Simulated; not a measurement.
# Charge state 0 of V_H (site 1) in BeH2 (Ibam), part 2 of 2

One charge state (0) of a vacancy in BeH2 (Ibam), run in a cell of 72 host atoms with 1 H taken out.

Plane-wave PAW DFT, LDA; relaxation and single points of a defect supercell.

So far: The starting structure; Geometry, LDA.

## 3. Single point

Level of this step: plane-wave PAW DFT, LDA; single point of a neutral defect supercell on the structure relaxed with LDA.

This run also reports how far each state near the gap is spread, and the spin density at the nuclei.

File q0_M1.point/input.yaml:

```yaml
crystal:
  checkpoint: "../q0_M1.relax_smeared.run"
  host: checkpoint
basis:
  ecutwfc: 420
  xc_grid: 2
hamiltonian:
  xc: lda
kpoints:
  mp_grid: { grid: [1, 1, 1] }
magnetization:
  spin_polarized: true
  initial_magnetization: 1
  spin_locking: { lock_magnetization: hard }
scf:
  occupations: { method: fermi_dirac, width: 0.01 }
  max_iter: 60
output:
  forces: true
  eigenvalues: true
  charged_corrections:
    epsilon: [3.63, 3.74, 3.59]
    static_epsilon: [4.37, 5.16, 5.26]
    defect_position: [0.748717, 0.406072, 0.340848]
  eigenstates: { localisation: true }
  populations: true
  efg: {}
  band_densities: [{ bands: [v1, v1] }, { bands: [c1, c1] }]
  write_density: true
  write_potential: true
  volumetric_format: npy
  elf: true
checkpoint:
  write: "../q0_M1.point.run"
  compress: false
  write_wavefunctions: false
  write_every: 100000
```

Launch:

```sh
dft run input.yaml --threads 4 --pin off --max-ram 7536MiB --backend cpu --events-out ev --progress --plain --runs-dir out
```

Numbers of over 12 decimals in the logs are rounded to 6 here.

What it wrote:

```text
[...]
crystal.checkpoint: the structure is that of <dir>, a `relax` run, at its step 6: its result, under lda at a charge of 0 e; 71 atoms read, 0 with a starting moment; no density is read with it (checkpoint.read); crystal.structure_sha256 for this input is
[...]
Crystal: 71 atoms, lattice volume = 502.386 Å³
Basis set: ecut = 420 eV, 9757 PW (Γ), exchange–correlation on 160×120×128 points (8 copies of the dense FFT grid, shifted against one another)
Bands: 119, of which v1, the nominal top of the filled ones, is band 48 counted from 1 (47 counted from 0)
Symmetry: 1 space group operations
[...]
k-points: 1
[...]
Starting moments: Σ|m| = 1 μB on 71 of 71 sites
[...]
SCF iter   1: F=—  HF=-2865.234399 eV  |F-HF|=—  |Δ(HF+E_count)|=         —  Δρ=4.49e-2 (↑4.36e-2 ↓4.49e-2)  dr2=3.45e1  dr2_m=8.83e-2  M=1.000 μB ∫|m|=1.017 μB  β_m=0.30  ethr=3.10e-3  ⟨swp⟩=7.0  Hψ=1424  notcnv=0  defer=38
[...]
SCF iter   8: F=-2852.194972 eV  HF=-2852.194972 eV  |F-HF|=8.97e-10  |Δ(HF+E_count)|=   1.40e-8  Δρ=4.50e-7 (↑4.19e-7 ↓4.50e-7)  dr2=4.38e-9  dr2_m=5.10e-11  M=1.000 μB ∫|m|=1.051 μB  ethr=1.05e-10  ⟨swp⟩=16.5  Hψ=2029  notcnv=0
SCF 1 converged in 8 iterations: F = -2852.194972 eV  dr2 = 4.38e-9
[...]
SCF converged after 8 iterations
Stability checked in part: among states of this total moment the steps that led to this state did not find it unstable. No probe was made; neither looks for a lower state of another moment (fixed_total_moment; see scf.lower_state_search)
Magnetization: 1.0000 μB (48.0000 up, 47.0000 down)
Absolute magnetization: 1.0513 μB (∫|ρ↑−ρ↓|, with the PAW one-centre terms)
[...]
Per-site moments (μB) at R_I (Å): [(0.00153184, 0.586198), (0.000350414, 0.586528), (0.000215933, 0.585408), [... 68 left out ...]
Free energy (F): -2852.194972 eV
[...]
Internal energy: -2852.194972 eV  (E = F + TS)
E sigma→0 (E₀):  -2852.194972 eV
Fermi energy:    2.061514 (↑ 2.822504, ↓ 0.870947) eV
[...]
--- Forces (eV/Å), atoms counted from 1 ---
  atom   1  Be    -0.00016837    -0.00005109    -0.00007642
  atom   2  Be    -0.00044431    -0.00000982    -0.00071425
  [... 1 atom left out ...]
  atom   4  Be    -0.00086502    -0.00023097    -0.00060214
  [... 7 atoms left out ...]
  atom  12  Be    -0.00050649     0.00052187     0.00029653
  [... 19 atoms left out ...]
  atom  32  H      0.00072785    -0.00132902     0.00007349
  [... 6 atoms left out ...]
  atom  39  H     -0.00024142    -0.00007506     0.00040476
  [... 6 atoms left out ...]
  atom  46  H      0.00059262    -0.00087291     0.00023836
  [... 1 atom left out ...]
  atom  48  H      0.00061145    -0.00030506     0.00111833
  [... 3 atoms left out ...]
  atom  52  H      0.00060169    -0.00027998     0.00021970
  [... 5 atoms left out ...]
  atom  58  H     -0.00010423     0.00027174     0.00066172
  [... 9 atoms left out ...]
  atom  68  H      0.00047476    -0.00023263     0.00007775
  [... 1 atom left out ...]
  atom  70  H     -0.00006930    -0.00004281     0.00020052
  [... 1 atom left out ...]
  max |Σ_I F_I| component: 1.22e-5 eV/Å
--- PAW observables at the nuclei: V_zz in 10²¹ V/m², potentials from the cell's mean, atoms counted from 1 ---
  [... 6 lines on atoms farther from the defect left out ...]
  atom   4  Be V_zz =    +0.325871   η = 0.3025   by run symmetry: allowed
            electrostatic potential = -236.541803 V   contact ρ = 232.438988 e/Å³   contact ρ_s (e/Å³): all electrons +0.316532, valence +0.413025
  [... 14 lines on atoms farther from the defect left out ...]
  atom  12  Be V_zz =    +0.370999   η = 0.2877   by run symmetry: allowed
[...]
atom  32  H  V_zz =    +1.119824   η = 0.6005   by run symmetry: allowed
[...]
atom  39  H  V_zz =    +1.134469   η = 0.6322   by run symmetry: allowed
[...]
atom  46  H  V_zz =    +1.257110   η = 0.4954   by run symmetry: allowed
[...]
atom  48  H  V_zz =    +1.245376   η = 0.5123   by run symmetry: allowed
[...]
atom  52  H  V_zz =    +1.346906   η = 0.4646   by run symmetry: allowed
[...]
atom  58  H  V_zz =    +1.212525   η = 0.5168   by run symmetry: allowed
[...]
atom  68  H  V_zz =    +1.233121   η = 0.5362   by run symmetry: allowed
[...]
atom  70  H  V_zz =    +1.179479   η = 0.5421   by run symmetry: allowed
[...]
--- Band table (eV) ---
[...]
--- Löwdin populations: 71 sites ---
  site symbol       q [e]    m [muB]
     0     Be      0.5861     0.0034
     1     Be      0.5827    -0.0003
  [... 1 atom left out ...]
     3     Be      0.7315     0.1824
  [... 7 atoms left out ...]
    11     Be      0.7069     0.1812
  [... 19 atoms left out ...]
    31      H      1.5680    -0.0022
  [... 6 atoms left out ...]
    38      H      1.5715     0.0156
  [... 6 atoms left out ...]
    45      H      1.5792     0.0003
  [... 1 atom left out ...]
    47      H      1.5806     0.0098
  [... 3 atoms left out ...]
    51      H      1.5830     0.0048
  [... 5 atoms left out ...]
    57      H      1.5806     0.0004
  [... 9 atoms left out ...]
    67      H      1.5802     0.0135
  [... 1 atom left out ...]
    69      H      1.5773     0.0016
  [... 1 atom left out ...]
  spilling = 0.070251 (of n_electrons = 95.000000)
--- Band densities, each state counted as filled ---
  window                                       electrons  max residual (eV)  cut levels
  bands: [v1, v1]                    1.000000 + 1.000000             1.4e-4           0
  bands: [c1, c1]                    1.000000 + 1.000000             1.1e-4           0
```

The job ended after 7.1 s (4 threads of Intel Xeon 6975P-C (Granite Rapids), shared host; peak memory 0.82 GiB; 25 s of CPU time).

States next to the filling edge at the first k-point, on the run's own zero (eigenstates.tsv). The participation number counts the atoms that a state is spread over, of 71; bands count from 0.

```tsv
spin	band	energy (eV)	occupation	participation	largest share on	share
down	41	-1.421	1.00	24.0	H43	0.12
down	42	-1.380	1.00	42.7	H46	0.04
down	43	-1.305	1.00	24.0	H34	0.08
down	44	-1.256	1.00	32.4	H67	0.05
down	45	-1.184	1.00	34.5	H53	0.05
down	46	-0.838	1.00	59.4	H70	0.03
down	47	2.579	0.00	8.1	Be12	0.24
down	48	4.134	0.00	63.8	H49	0.02
down	49	4.518	0.00	62.9	H32	0.03
down	50	4.898	0.00	58.0	H56	0.03
down	51	5.158	0.00	61.8	H46	0.03
up	42	-1.403	1.00	45.2	H53	0.04
up	43	-1.315	1.00	22.5	H34	0.08
up	44	-1.273	1.00	31.4	H67	0.06
up	45	-1.207	1.00	34.4	H45	0.05
up	46	-0.861	1.00	58.5	H70	0.03
up	47	1.544	1.00	6.7	Be12	0.27
up	48	4.101	0.00	64.0	H49	0.02
up	49	4.478	0.00	64.7	H32	0.02
up	50	4.869	0.00	58.3	H51	0.03
up	51	5.114	0.00	63.7	Be12	0.03
up	52	5.191	0.00	59.8	H55	0.03
```

Under LDA at the zone centre alone, the highest filled state is spin up, spread over 7 of 71 atoms, and the lowest empty one, 1.04 eV above it, is spin down, spread over 8 of 71 atoms.

Löwdin populations of the atoms near the centre, and their excess over far atoms of the same element, which can also hold differences between inequivalent host sites (the log counts sites from 0):

```tsv
atom	distance from the centre (Å)	electrons	excess
Be12	1.44	0.707	0.132
Be4	1.49	0.731	0.156
H32	2.05	1.568	-0.012
H52	2.10	1.583	0.003
H68	2.32	1.580	0.000
H39	2.33	1.572	-0.009
H48	2.37	1.581	0.000
H46	2.38	1.579	-0.001
```

The largest moments in the atoms' spheres: Be4 0.04, Be12 0.04, H60 0.01, H43 0.01, Be17 0.00, H48 0.00 μB.

Contact couplings A = (2/3) μ0 ge μB gN μN ρs / (2S h), for each element's most abundant magnetic isotope:

```tsv
atom	isotope	distance from the centre (Å)	contact spin density (e/Å³)	A (MHz)
H60	1H	2.60	0.0654	43.3
Be12	9Be	1.44	0.363	-33.8
Be4	9Be	1.49	0.317	-29.5
H43	1H	4.22	0.0280	18.5
H32	1H	2.05	-0.0175	-11.6
H35	1H	3.33	0.0171	11.3
H66	1H	4.20	0.0166	11.0
H70	1H	2.43	0.0159	10.5
H62	1H	3.91	0.0145	9.6
H64	1H	4.13	0.0145	9.6
```

Spin density in the ac plane at fractional y = 0.406, through the centre, with atoms of Be and H within 0.45 Å of it.

Values in e/Å³, 13 rows by 16 columns, each cell a mean:
```
0.01 0.00 0.00 0.00 0.00 0.00 0.00 0.00 0.00 0.00 0.00 0.00 0.00 0.00 0.01 0.01
0.00 0.00 0.00 0.00 0.00 0.00 0.00 0.00 0.00 0.00 0.00 0.00 0.00 0.00 0.00 0.00
0.00 0.00 0.00 0.00 0.00 0.00 0.00 0.00 0.00 0.00 0.00 0.00 0.00 0.00 0.00 0.00
0.00 0.00 0.00 0.00 0.00 0.00 0.00 0.00 0.00 0.00 0.00 0.00 0.00 0.00 0.00 0.00
0.00 0.00 0.00 0.00 0.00 0.00 0.00 0.00 0.00 0.00 0.00 0.00 0.00 0.00 0.00 0.00
0.00 0.00 0.00 0.00 0.00 0.00 0.00 0.00 0.00 0.00 0.00 0.00 0.00 0.00 0.00 0.00
0.00 0.00 0.00 0.00 0.00 0.00 0.00 0.00 0.00 0.01 0.02 0.02 0.00 0.00 0.00 0.00
0.00 0.00 0.00 0.00 0.00 0.00 0.00 0.00 0.00 0.01 0.04 0.06 0.03 0.01 0.00 0.00
0.00 0.00 0.00 0.00 0.00 0.00 0.00 0.00 0.00 0.01 0.04 0.09 0.08 0.03 0.00 0.00
0.00 0.00 0.00 0.00 0.00 0.00 0.00 0.00 0.00 0.00 0.01 0.06 0.12 0.07 0.01 0.00
0.00 0.00 0.00 0.00 0.00 0.00 0.00 0.00 0.00 0.00 0.00 0.01 0.06 0.07 0.02 0.00
0.00 0.00 0.00 0.00 0.00 0.00 0.00 0.00 0.00 0.00 0.00 0.00 0.00 0.01 0.01 0.00
0.00 0.00 0.00 0.00 0.00 0.00 0.00 0.00 0.00 0.00 0.00 0.00 0.00 0.01 0.03 0.02
```
Columns run along a (11.4 Å), rows up along c (9.5 Å). Atoms in or near the plane, at fractional coordinates: Be at (0.88, 0.12), Be at (0.87, 0.63), Be at (0.03, 0.64), Be at (0.14, 0.03), Be at (0.61, 0.71), H at (0.00, 0.41), H at (0.03, 0.79), H at (0.54, 0.28), H at (0.24, 0.85).

Electrostatic potential energy in the ac plane at fractional y = 0.406, through the centre, with atoms of Be and H within 0.45 Å of it. With pseudopotentials it is smooth inside the atoms' cores, unlike the true potential.

Ten even steps from '0' (-31 eV) to '9' (6 eV), each cell a mean:
```
99875468999999999999999999999989
99998778999999879999999999999999
99999842799999877999999999999999
99999971079999987789999999999999
87799997369999987436899999999999
87689999989999997300478887889998
77789999999999998600047874368888
53578999999999999851016873004787
61048999999999999986436886100488
85116899999999999999877898610168
98645899999999999999999999974468
99887889999999999999999999998778
99998899999999999999999999999877
79999999999999999999999999999975
68999999999999999999999999999987
77789999999999999999999999999998
87789999999999999779999999999999
98788999999999999746899888899999
98888999999999999876789875578999
88889999999999999987778873015899
75578999999999999998778886000588
84015899999999999999888898500278
86100589999999999999998899863368
98620279999999999999999999998778
```
Columns run along a (11.4 Å; values clipped at the 3rd and 97th percentile), rows up along c (9.5 Å). Atoms in or near the plane, at fractional coordinates: Be at (0.88, 0.12), Be at (0.87, 0.63), Be at (0.03, 0.64), Be at (0.14, 0.03), Be at (0.61, 0.71), H at (0.00, 0.41), H at (0.03, 0.79), H at (0.54, 0.28), H at (0.24, 0.85).

Valence density in the ac plane at fractional y = 0.406, through the centre, with atoms of Be and H within 0.45 Å of it. It is the smooth field of the valence electrons, not physical close to the nuclei.

Ten steps, logarithmic in the rise over the least value, from '_' (0.0 e/Å³) to '@' (1.3 e/Å³), each cell a mean:
```
======++**##**++--____::==++**++--....::--==--::::::----========
==----==**##%%##++--____--++####**==::..::----::........::--====
====----==##@@@@%%++::__..==**####**==--::::::::::........::--==
****++----++##@@@@##==::__::==**####++======----::::--::::::--++
**####++----++##%%%%**--....--++************++============----==
**##%%##++::::==++**++==::..::==++**++++**####**++++++****++====
++**####**--::::--====--::....--++**++==++####%%##******####**++
++++****++==::....::::::::....::==++**++++**########++**######**
**++++**++==--::..::::::::....::--==++****++**********==++**##**
++********++--::::::::::::..::::::--==++++++++++++++++++++******
++++**####**==--::::::::::..::::::------====++========++******++
======**##**++--::..::::::......::::------====----::--++**####**
**==--==++**++==::................::::::--------::....--++##%%%%
##**==----======--..______..::::::::::::--------::..__..==**%%@@
%%##++==----------::..____..::--==--::::::--------::____..==**%%
####**++====----::----::::::--==++**++------======--..____::==**
++**++++++++++==----======----==**####**==--========--::..::--==
++++++++++****++==--==++++======**##%%%%**======++++==--::::--==
****++++==++****++----==++++++==++**%%%%##**====++++++====----++
******++======++++==----==++++====++**####**++++++++++++++====++
++**##**++==----==--::::::--====--==++++****++++++++++==++++++++
**********==--::::::::......::::::--==++++++====++++**++++++****
++++++++++++==::..__..::::::......::--==++========++++**++++++++
++++++++++++++--..____::--====::..__::--======------==++++++++++
```
Columns run along a (11.4 Å), rows up along c (9.5 Å). Atoms in or near the plane, at fractional coordinates: Be at (0.88, 0.12), Be at (0.87, 0.63), Be at (0.03, 0.64), Be at (0.14, 0.03), Be at (0.61, 0.71), H at (0.00, 0.41), H at (0.03, 0.79), H at (0.54, 0.28), H at (0.24, 0.85).

From the caveats of place-levels on the LDA run of this state at the zone centre alone, each cut to its opening words:

- charge 0 (1 μB): its only k-point is the zone centre, where a defect's energies can be off by tenths of an eV or more
- charge 0 (1 μB): its displacements don't fall off away from the defect: farther atoms stand 0.021 Å off the host's places

## 4. Results

| Property | Result |
| --- | --- |
| charge | 0 |
| total moment | 1.00 μB, locked in the input |
| energy gained in the first finished relaxation of this state as set up | 0.33 eV, from the randomly displaced start |
| largest displacement from the ideal sites | 0.28 Å |
| atoms nearest to the centre | Be 1.44, Be 1.49, H 2.05, H 2.10, H 2.32, H 2.33, H 2.37, H 2.38 Å |
| highest filled state at the first k-point | spin up, spread over 7 of 71 atoms |
| lowest empty state at the first k-point | 1.04 eV above it, spin down, spread over 8 of 71 atoms |
| largest contact hyperfine coupling | 43 MHz (1H, H60) |

In words: At charge 0 the cell relaxes by 0.33 eV from its start (a figure that depends in part on that start) in its first finished relaxation; after the last one (LDA) atoms stand up to 0.28 Å from the ideal sites; at the first k-point the highest filled state is spread over 7 of 71 atoms and the lowest empty one lies 1.04 eV above it. place-levels (LDA) holds charge 0 at 1 μB. The energy fell by 0.330 eV from the randomly displaced start; against the sites as typed, H52 ends farthest off, by 0.28 Å, once the mean shift is taken out. Keep in mind: sampling at the zone centre alone can move energies of charged and open-shell states by tenths of an eV or more in cells of this size; the images are only 7.8 Å apart; LDA makes the gap too small and tends to spread out bound carriers.

[Logs are printed without paths, hosts, clocks, repeated set-up lines and the standing remarks that a program may print on its own settings, such as how far it seeks lower states.]

[Hosts, paths, dates, database ids (printed as entryN), source tags and the programs' standing remarks are cut or masked in the printed files.]

[A defect's name tells the site on which it was built; relaxed atoms can leave that site.]

[For some hosts the program warned that the k-mesh of the response run may be too coarse for force constants and the static dielectric constant; such warnings are not shown here.]
